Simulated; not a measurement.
# Bilayer T-SnSe2: surface electronic structure, part 2 of 4

Aim: the bands that angle-resolved photoemission would see on bilayer T-SnSe2, and the vacuum level. Spin–orbit coupling is left out of the bands unless a step names it.

DFT, PBEsol, plane-wave PAW, default files, scalar-relativistic.

So far, gap on the k-mesh (eV): step 2 (relaxation) 0.637.

**3. Bands by layer (continued)**

A(k,E), top over k along the path and E. Zero: valence-band maximum.

Ten even steps from '0' (0.01 eV⁻¹) to '9' (2.99 eV⁻¹), each cell a mean:
```
012333223113232134554345323210
332222432442322442101222334333
001211235235454211221100121000
000000000220001221111122100000
000000000013331000000000000000
100000012211211110000000000001
001123211110001111110000001110
111100000001110001122211122111
000000000000000000001112100000
000001111112222222101000000000
322221113458995212333222222223
001111343243135521122222232100
221123222521112344310000111323
000111124210000122234443320000
011112331000000011111122233210
544332210000000001110000012235
322222000000000000011110011333
011100000000000000001111111110
000000000011111100000000000000
000000022100000111100000000000
000013211111111111231000000000
223420000000000000001333333322
```
Columns: k along the path (Å⁻¹) from 0 to 2.60; rows upwards: E (eV) from -7.38 to 5.65.

A(k,E), middle over k along the path and E. Zero: valence-band maximum.

Ten even steps from '_' (0.01 eV⁻¹) to '@' (3.16 eV⁻¹), each cell a mean:
```
____..::::--::::::______________::::------::--==::..--::..__
::::........----..--::........----..____....::::------::::::
____..........::==::::------::::::::::::::::....::--..______
__________________::::______..::......__....::::..__________
____________________..--==--..______________________________
..____________..::::..............________________________..
____....::----::......______..::......______________......__
........______________......______....::..........::::......
________________________________________......::..__________
__________..::..::::::::--------==----......________________
==--==----::::--++****%%@@%%++::..::======----------------==
____....::::----::::==##==******::......::----::::--::..____
::::......::::--::++--..::..::--++++::..______........::::::
______..::::::..----::______..--::----======------..________
__..::::::....::--______________::....::::::--------::::..__
======::::::----__________________::....__________::------==
==----::----..______________________..........____....----==
....::..______________________________..::::..........::::..
____________________....__....______________......__________
______________......__________......________________________
__________::::......................::::..__________________
....::::::______________________________..::::::::::::::....
```
Columns: k along the path (Å⁻¹) from 0 to 2.60; rows upwards: E (eV) from -7.38 to 5.65.

Peaks of A(k,E) at the labelled points: for each region the eleven nearest the zero at most, each over 6 % of that point's highest, and the highest may be left out; weight and spread sum the levels within three half widths or 0.3 eV, so near peaks share levels. Peaks of the spectral function, the first 40 of 93 rows:

```tsv
point	weight on	E (eV)	A (1/eV)	weight near the peak	rms spread of levels (eV)
K	total	-4.4	12.58	2	0
K	total	-3.88	7.416	3	0.081
K	total	-3.72	13.42	3	0.081
K	total	-3.36	6.63	1	0
K	total	-1.66	12.55	2	0
K	total	-0.5	12.33	2	0
K	total	1.06	6.285	1	0
K	total	2.18	6.365	1	0
K	total	4.68	12.77	2	0
K	top	-4.4	3.368	0.534	0
K	top	-3.88	2.101	1.023	0.076
K	top	-3.72	5.005	1.023	0.076
K	top	-3.36	1.971	0.294	0
K	top	-1.66	4.251	0.677	0
K	top	-0.5	3.55	0.575	0
K	top	1.06	1.914	0.304	0
K	top	2.18	2.073	0.326	0
K	top	4.68	4.753	0.745	0
K	middle	-4.4	5.84	0.931	0
K	middle	-3.88	3.211	0.952	0.086
K	middle	-3.72	3.405	0.952	0.086
K	middle	-3.36	2.684	0.41	0
K	middle	-1.66	4.048	0.644	0
K	middle	-0.5	5.228	0.848	0
K	middle	1.06	2.456	0.391	0
K	middle	2.18	2.217	0.348	0
K	middle	4.68	3.256	0.51	0
Γ	total	-1.98	6.376	1	0
Γ	total	-0.88	13.53	5	0.119
Γ	total	-0.66	17.68	7	0.182
Γ	total	-0.4	14.28	7	0.185
Γ	total	-0.2	13.47	4	0.099
Γ	total	1.18	6.264	1	0
Γ	total	2.18	6.479	1	0
Γ	total	2.82	6.747	2	0.113
Γ	total	3.04	6.694	2	0.113
Γ	total	4.2	12.77	2	0
Γ	total	4.56	13	2	0
Γ	top	-1.98	1.93	0.303	0
Γ	top	-0.88	2.187	1.301	0.102
```

The DOS has structure finer than the step of the table below, so its rows give means over 1 eV, whole bins alone (the curve runs from -23.2 to 5.24 eV). Peaks (eV: height): total -21.2: 76.2, -11.9: 9.59; Se 4p -2.7: 3.92, -1.4: 6.33, -0.9: 6.34, -0.5: 7.80; Se 4s -11.9: 8.52; Sn 5p -12.3: 0.878, -2.7: 1.33, 4.1: 3.14, 4.8: 3.64; Sn 5s -13.6: 0.350, -7.3: 2.49, -6.4: 1.33, 1.3: 1.05.

DOS against E, zero at the valence-band maximum; means over each step; values in states/eV/cell:

```tsv
E (eV)	total	Se 4p	Se 4s	Sn 5p	Sn 5s	Sn 4d
-22	0.0777	3.1e-4	4.2e-4	2.9e-5	5.0e-6	0.0769
-21	19.9	0.0449	0.0318	0.00460	5.0e-4	19.8
-20	0	0	0	0	0	0
-19	0	0	0	0	0	0
-18	0	0	0	0	0	0
-17	0	0	0	0	0	0
-16	0	0	0	0	0	0
-15	0	0	0	0	0	0
-14	0.641	0.0260	0.421	0.0499	0.143	2.0e-4
-13	2.25	0.0776	1.58	0.359	0.230	0.00287
-12	5.10	0.0571	4.33	0.587	0.0885	0.0318
-11	0.00494	4.6e-5	0.00444	3.5e-4	5.3e-5	0
-10	0	0	0	0	0	0
-9	0	0	0	0	0	0
-8	0.0977	0.0353	0.00311	7.3e-5	0.0587	0
-7	2.60	0.909	0.251	0.00340	1.42	0.00204
-6	1.26	0.453	0.295	9.8e-4	0.501	7.5e-4
-5	1.09	0.689	0.0462	0.326	0.0183	9.5e-4
-4	2.89	1.87	0.103	0.849	0.0249	0.00369
-3	4.08	2.89	0.118	0.969	0.0515	0.00439
-2	4.02	3.20	0.0949	0.644	0.0338	0.00696
-1	5.42	4.90	0.0560	0.312	0.0613	0.0171
0	2.56	2.43	0.0248	0.0561	0.0118	0.00907
1	1.75	1.06	0.0199	0.0545	0.536	0.00124
2	2.23	1.33	0.0252	0.101	0.702	8.9e-4
3	0.216	0.0311	0.0329	0.130	0.00445	0
4	3.08	0.682	0.242	1.75	0.0170	2.4e-4
```

Sums over each group's atoms; a table of it gives point samples, which can step over narrow peaks. DOS of the group against E, zero at the valence-band maximum; 7 of 12 lines; values in states/eV:

```tsv
E (eV)	other layers: Se 4p	layer 1: Se 4p	layer 3: Se 4p	other layers: Se 4s	layer 2: Sn 5p	other layers: Sn 5p	layer 1: Se 4s
-22	0	0	0	0	0	0	0
-21	0.0221	0.0110	0.0111	0.0106	0.00248	0.00248	0.00531
-20	0	0	0	0	0	0	0
-19	0	0	0	0	0	0	0
-18	0	0	0	0	0	0	0
-17	0	0	0	0	0	0	0
-16	0	0	0	0	0	0	0
-15	0	0	0	0	0	0	0
-14	0.00779	0.00477	0.00301	0.185	0.0162	0.0162	0.0592
-13	0.0386	0.0161	0.0225	0.664	0.152	0.152	0.278
-12	0.0347	0.0121	0.0226	3.16	0.361	0.361	1.79
-11	0	0	0	0	0	0	0
-10	0	0	0	0	0	0	0
-9	0	0	0	0	0	0	0
-8	0	0	0	0	0	0	0
-7	0.450	0.213	0.237	0.136	0.00220	0.00220	0.0694
-6	0.125	0.0632	0.0620	0.0970	2.3e-4	2.3e-4	0.0452
-5	0.345	0.124	0.221	0.0173	0.176	0.176	0.0108
-4	0.861	0.401	0.460	0.0433	0.403	0.403	0.0175
-3	1.32	0.610	0.706	0.0567	0.443	0.443	0.0320
-2	1.62	0.923	0.697	0.0484	0.313	0.313	0.0220
-1	1.87	1.03	0.841	0.0171	0.127	0.127	0.00530
0	0.917	0.391	0.526	0.0112	0.0170	0.0170	7.8e-4
1	0.526	0.276	0.250	0.0118	0.0227	0.0227	0.00294
2	0.875	0.439	0.435	0.0127	0.0652	0.0652	0.00615
3	0.00834	0.00215	0.00619	0.0107	0.0406	0.0406	0.00552
4	0.386	0.198	0.187	0.155	0.976	0.976	0.0779
5	0.834	0.472	0.362	0.0886	1.69	1.69	0.0427
```

Simulated valence spectra by photon energy, shown to 13 eV, since a deeper line would dwarf them at some energies; the 100 % can be that line's tail at the edge; this run's widths, added to any smearing of the DOS itself: Gaussian 0.2 eV, Lorentzian 0.05 eV plus 0.03 an eV of depth. The intensity by binding energy, zero at the valence-band maximum; values in % of the maximum within 13 eV:

```tsv
binding energy (eV)	21.2 eV	150 eV	1486.7 eV	2150 eV	9251.7 eV
-1.0	0.716	0.761	1.11	0.935	0.400
-0.5	1.54	1.44	1.93	1.64	0.695
0.0	30.4	24.7	29.7	25.5	10.4
0.5	97.8	79.7	94.2	81.0	33.1
1.0	57.1	47.6	55.5	47.9	20.2
1.5	68.3	58.1	66.8	57.9	25.1
2.0	51.8	44.6	52.4	45.9	21.0
2.5	50.2	43.8	52.8	46.6	22.5
3.0	44.4	38.8	47.5	42.0	20.6
3.5	38.8	34.6	42.6	37.9	19.1
4.0	29.6	26.3	32.9	29.3	14.9
4.5	25.2	22.3	28.4	25.3	12.9
5.0	12.4	11.8	15.1	13.5	7.29
5.5	4.20	8.53	9.86	9.31	7.74
6.0	5.89	14.5	16.3	15.6	14.2
6.5	11.0	26.8	29.9	28.9	27.0
7.0	12.5	29.1	33.1	32.1	30.7
7.5	8.64	19.1	22.2	21.4	20.4
8.0	1.26	3.35	4.37	4.04	3.34
8.5	0.544	2.01	2.88	2.58	1.89
9.0	0.335	1.84	2.72	2.41	1.70
9.5	0.238	2.08	3.00	2.67	1.93
10.0	0.182	2.73	3.71	3.36	2.58
10.5	0.145	4.25	5.30	4.94	4.11
11.0	-	8.82	9.92	9.55	8.69
11.5	-	36.4	37.3	37.0	36.4
12.0	-	98.5	98.8	98.8	98.8
12.5	-	66.1	68.4	68.4	68.0
```

Maxima picked by a test of local sharpness, so broad peaks and shoulders can be missing; peaks within 0.45 eV of a curve's cut are left out. Valence peaks, by row, the first 40 of 48 rows:

```tsv
photon energy (eV)	binding energy (eV)	height (% of the maximum within 13 eV)	main shell	its share (%)
21.2	7.234	14.9	Se 4p	99.04
21.2	6.384	11.59	Se 4p	98.97
21.2	4.234	31.47	Se 4p	87.27
21.2	3.184	46.35	Se 4p	90.95
21.2	2.634	53.58	Se 4p	90.81
21.2	2.184	53.08	Se 4p	92.72
21.2	1.334	80.34	Se 4p	97.2
21.2	0.4845	100	Se 4p	99.09
150	21.18	317.8	Sn 4d	99.62
150	11.93	100	Se 4s	95.14
150	7.234	33.18	Sn 5s	49.14
150	6.384	27.86	Se 4s	33.55
150	4.184	27.93	Se 4p	76.94
150	3.184	40.35	Se 4p	81.9
150	2.634	46.62	Se 4p	82.74
150	2.184	46.54	Se 4p	84.96
150	1.334	68.16	Se 4p	92.62
150	0.4845	81.46	Se 4p	96.2
1487	21.18	1221	Sn 4d	99.89
1487	11.93	100	Se 4s	90.06
1487	7.234	38.07	Sn 5s	49.2
1487	6.384	31.02	Sn 5s	34.36
1487	4.234	35.13	Se 4p	72.09
1487	3.184	49.56	Se 4p	78.25
1487	2.634	56.46	Se 4p	78.75
1487	2.184	54.91	Se 4p	81.25
1487	1.334	78.32	Se 4p	90.01
1487	0.4845	96.24	Se 4p	94.23
2150	21.18	897.4	Sn 4d	99.86
2150	11.93	100	Se 4s	91.3
2150	7.234	36.86	Sn 5s	53.29
2150	6.384	29.94	Sn 5s	37.34
2150	4.234	31.31	Se 4p	69.46
2150	3.184	43.85	Se 4p	75.93
2150	2.634	49.9	Se 4p	76.45
2150	2.184	48.31	Se 4p	79.16
2150	1.334	67.85	Se 4p	89.03
2150	0.4845	82.8	Se 4p	93.99
9252	21.18	161.9	Sn 4d	99.41
9252	11.93	100	Se 4s	94.97
```

From the valence-band maximum. Table of planar mean, electrostatic potential by z:

z (Å), planar mean, electrostatic potential (eV) and a bar from the least value:
```
      0.0       5.80 ##############################
      0.5       5.80 ##############################
      1.0       5.80 ##############################
      1.5       5.80 ##############################
      2.0       5.80 ##############################
      2.5       5.80 ##############################
      3.0       5.80 ##############################
      3.5       5.80 ##############################
      4.0       5.80 ##############################
      4.5       5.80 ##############################
      5.0       5.79 ##############################
      5.5       5.75 ##############################
      6.0       5.55 #############################
      6.5       4.64 ###########################
      7.0       0.81 ###############
      7.5      -1.84 #######
      8.0      -2.99 ####
      8.5      -4.29 
      9.0      -2.10 #######
      9.5      -1.69 ########
     10.0      -4.20 
     10.5      -3.22 ###
     11.0      -2.10 ######
     11.5      -0.09 ############
     12.0       3.54 #######################
     12.5       1.66 ##################
     13.0      -1.62 ########
     13.5      -2.75 #####
     14.0      -4.14 
     14.5      -2.90 ####
     15.0      -1.15 #########
     15.5      -3.82 #
     16.0      -3.55 ##
     16.5      -2.28 ######
     17.0      -0.68 ###########
     17.5       3.72 ########################
     18.0       5.34 #############################
     18.5       5.70 ##############################
     19.0       5.78 ##############################
     19.5       5.80 ##############################
     20.0       5.80 ##############################
     20.5       5.80 ##############################
     21.0       5.80 ##############################
     21.5       5.80 ##############################
     22.0       5.80 ##############################
     22.5       5.80 ##############################
     23.0       5.80 ##############################
     23.5       5.80 ##############################
     24.0       5.80 ##############################
```

Shapes are the site's partial DOS without matrix elements, which overweights lines from ligand s bands. Table of intensity by emission energy less the core level's binding energy, zero at the valence-band maximum; read off at these points; values in % of the unpolarised maximum:

```tsv
emission energy less the core level's binding energy (eV)	Se K-beta valence	Se K-beta valence, E along x	Se K-beta valence, E along y	Se K-beta valence, E along z	Se L3-N1
-23.0	0.818	0.801	0.801	0.851	0.764
-22.0	1.03	1.01	1.01	1.07	1.14
-21.0	1.17	1.15	1.15	1.22	1.48
-20.0	1.15	1.13	1.13	1.20	1.45
-19.0	1.18	1.15	1.15	1.23	1.72
-18.0	1.29	1.26	1.26	1.36	2.33
-17.0	1.48	1.44	1.44	1.57	3.46
-16.0	1.78	1.71	1.71	1.92	5.79
-15.0	2.26	2.14	2.14	2.51	12.0
-14.0	3.01	2.80	2.80	3.44	31.7
-13.0	3.83	3.57	3.57	4.34	71.3
-12.0	4.36	4.17	4.17	4.74	98.0
-11.0	4.95	4.90	4.90	5.06	42.3
-10.0	6.35	6.47	6.47	6.11	14.3
-9.0	9.37	9.80	9.80	8.52	7.54
-8.0	15.5	16.5	16.5	13.5	6.83
-7.0	23.4	24.0	24.0	22.2	10.8
-6.0	29.8	29.3	29.3	30.9	10.7
-5.0	42.2	42.5	42.5	41.4	6.33
-4.0	61.7	62.5	62.5	60.0	5.76
-3.0	81.1	80.5	80.5	82.2	5.84
-2.0	95.7	92.2	92.2	103	4.86
-1.4	99.9	94.7	94.7	110	3.87
-1.3	99.9	94.6	94.6	111	3.71
-1.0	98.4	92.9	92.9	109	3.30
0.0	71.6	67.3	67.3	80.4	1.96
1.0	36.5	34.3	34.3	41.0	0.935
```

Table of broadened DOS, unweighted empty DOS by E, zero at the valence-band maximum; read off at these points:

```tsv
E (eV)	broadened DOS, unweighted empty DOS (states/eV/cell)
-0.96	0
-0.76	0
-0.56	0
-0.36	1.5e-5
-0.16	4.2e-4
0.04	0.00580
0.24	0.0420
0.44	0.175
0.54	0.305
0.74	0.758
0.94	1.50
1.14	2.31
1.34	2.77
1.44	2.80
1.54	2.75
1.74	2.68
1.94	2.67
2.14	2.24
2.34	1.33
2.54	0.497
2.74	0.150
2.94	0.150
3.14	0.297
3.24	0.394
3.44	0.661
3.64	1.22
3.84	2.26
4.04	3.60
4.24	4.36
4.44	4.35
4.64	4.69
```

The spectra weight each projected shell by its atomic cross section (Dirac–Hartree–Slater) and angular factor, for unpolarised light with the analyser at 54.7° from the beam. Broadening, on top of any smearing of the DOS itself: a Gaussian of 0.2 eV and a Lorentzian of 0.05 eV plus 0.03 times the binding energy (full widths), Fermi edge at 300 K. Each atom is damped by exp[−depth/(λ cos θ)], θ = 45° from the normal, λ from the universal curve. Curves are cut 10 eV under the photon energy, above any shell that the free atom's threshold puts out of reach, or at the lower edge of the window: 10.8 eV at 21.2 eV, 23.2 eV at 150 eV, 23.2 eV at 1486.7 eV, 23.2 eV at 2150 eV and 23.2 eV at 9251.7 eV. Dipole terms alone, which is rough above 3 keV; no background, satellites or final-state effects.

Share of each shell in the spectrum's area (%), by photon energy:

```tsv
shell	21.2 eV	150 eV	1486.7 eV	2150 eV	9251.7 eV
Se 4s	0.0	20.7	8.3	10.8	33.2
Se 4p	94.7	26.6	12.8	14.0	16.1
Sn 5s	0.1	3.5	1.7	2.3	8.8
Sn 5p	5.3	2.1	1.6	2.0	4.2
Sn 4d	0.0	47.0	75.6	70.9	37.7
```

Cross sections used, in Mb an electron:

```tsv
shell	21.2 eV	150 eV	1486.7 eV	2150 eV	9251.7 eV
Se 4s	-	0.040	0.0011	5.4e-4	2.4e-5
Se 4p	2.0	0.021	6.9e-4	2.9e-4	4.9e-6
Sn 5s	0.0091	0.020	6.1e-4	3.2e-4	1.8e-5
Sn 5p	0.64	0.0077	3.7e-4	1.8e-4	5.4e-6
Sn 4d	-	0.036	0.0037	0.0013	1.0e-5
```

Regions along c: top from 14.1 to 20.5 Å, middle from 10.1 to 14.1 Å.

States with weight above 0.08 nearest the zero at K of the zone, within the window kept, -7.5 to 5.7 eV (levels that the program groups as degenerate share a row):

```tsv
E (eV)	weight, total	weight, top	weight, middle
-7.38	1.00	0.39	0.22
-4.40	2.00	0.53	0.93
-3.90	1.00	0.27	0.47
-3.72	2.00	0.76	0.48
-3.37	1.00	0.29	0.41
-1.67	2.00	0.68	0.64
-0.49	2.00	0.57	0.85
1.05	1.00	0.30	0.39
2.18	1.00	0.33	0.35
4.68	2.00	0.74	0.51
```

States with weight above 0.08 nearest the zero at Γ of the zone, within the window kept, -7.5 to 5.7 eV (levels that the program groups as degenerate share a row):

```tsv
E (eV)	weight, total	weight, top	weight, middle
-1.99	1.00	0.30	0.39
-0.89	2.00	0.29	1.42
-0.67	2.00	0.67	0.66
-0.62	1.00	0.34	0.32
-0.41	2.00	0.85	0.30
-0.21	2.00	0.51	0.98
1.17	1.00	0.34	0.32
2.18	1.00	0.38	0.24
2.81	1.00	0.34	0.32
3.04	1.00	0.23	0.53
```

States with weight above 0.08 nearest the zero at M of the zone, within the window kept, -7.5 to 5.7 eV (levels that the program groups as degenerate share a row):

```tsv
E (eV)	weight, total	weight, top	weight, middle
-3.15	1.00	0.28	0.44
-2.71	1.00	0.26	0.47
-2.40	1.00	0.36	0.29
-2.24	1.00	0.36	0.29
-1.44	1.00	0.30	0.39
-0.88	1.00	0.31	0.38
-0.82	1.00	0.34	0.31
-0.32	1.00	0.26	0.49
0.60	1.00	0.32	0.35
1.02	1.00	0.35	0.29
```

The largest force component on a free atom is 0.097 eV/Å. The relaxation held a dispersion term that this run leaves out, so the two needn't agree; the term doesn't enter the levels.

Run time: 16 s on 4 threads of Arm Neoverse V1, shared host (SCF, states at listed k-points and DOS, PBEsol, SnSe2, 6 atoms, k-mesh 12×12×1, cutoff 420 eV).

[end of part 2 of 4]

[Logs are printed without paths, hosts, clocks, repeated set-up lines and the standing remarks that a program may print on its own settings, such as how far it seeks lower states.]

[Hosts, paths, dates, database ids (printed as entryN), source tags and the programs' standing remarks are cut or masked in the printed files.]

[Maps of the electrostatic potential energy from the program leave out the sawtooth potential of an applied field or a dipole correction, so their vacuum need not be flat; work functions include it.]
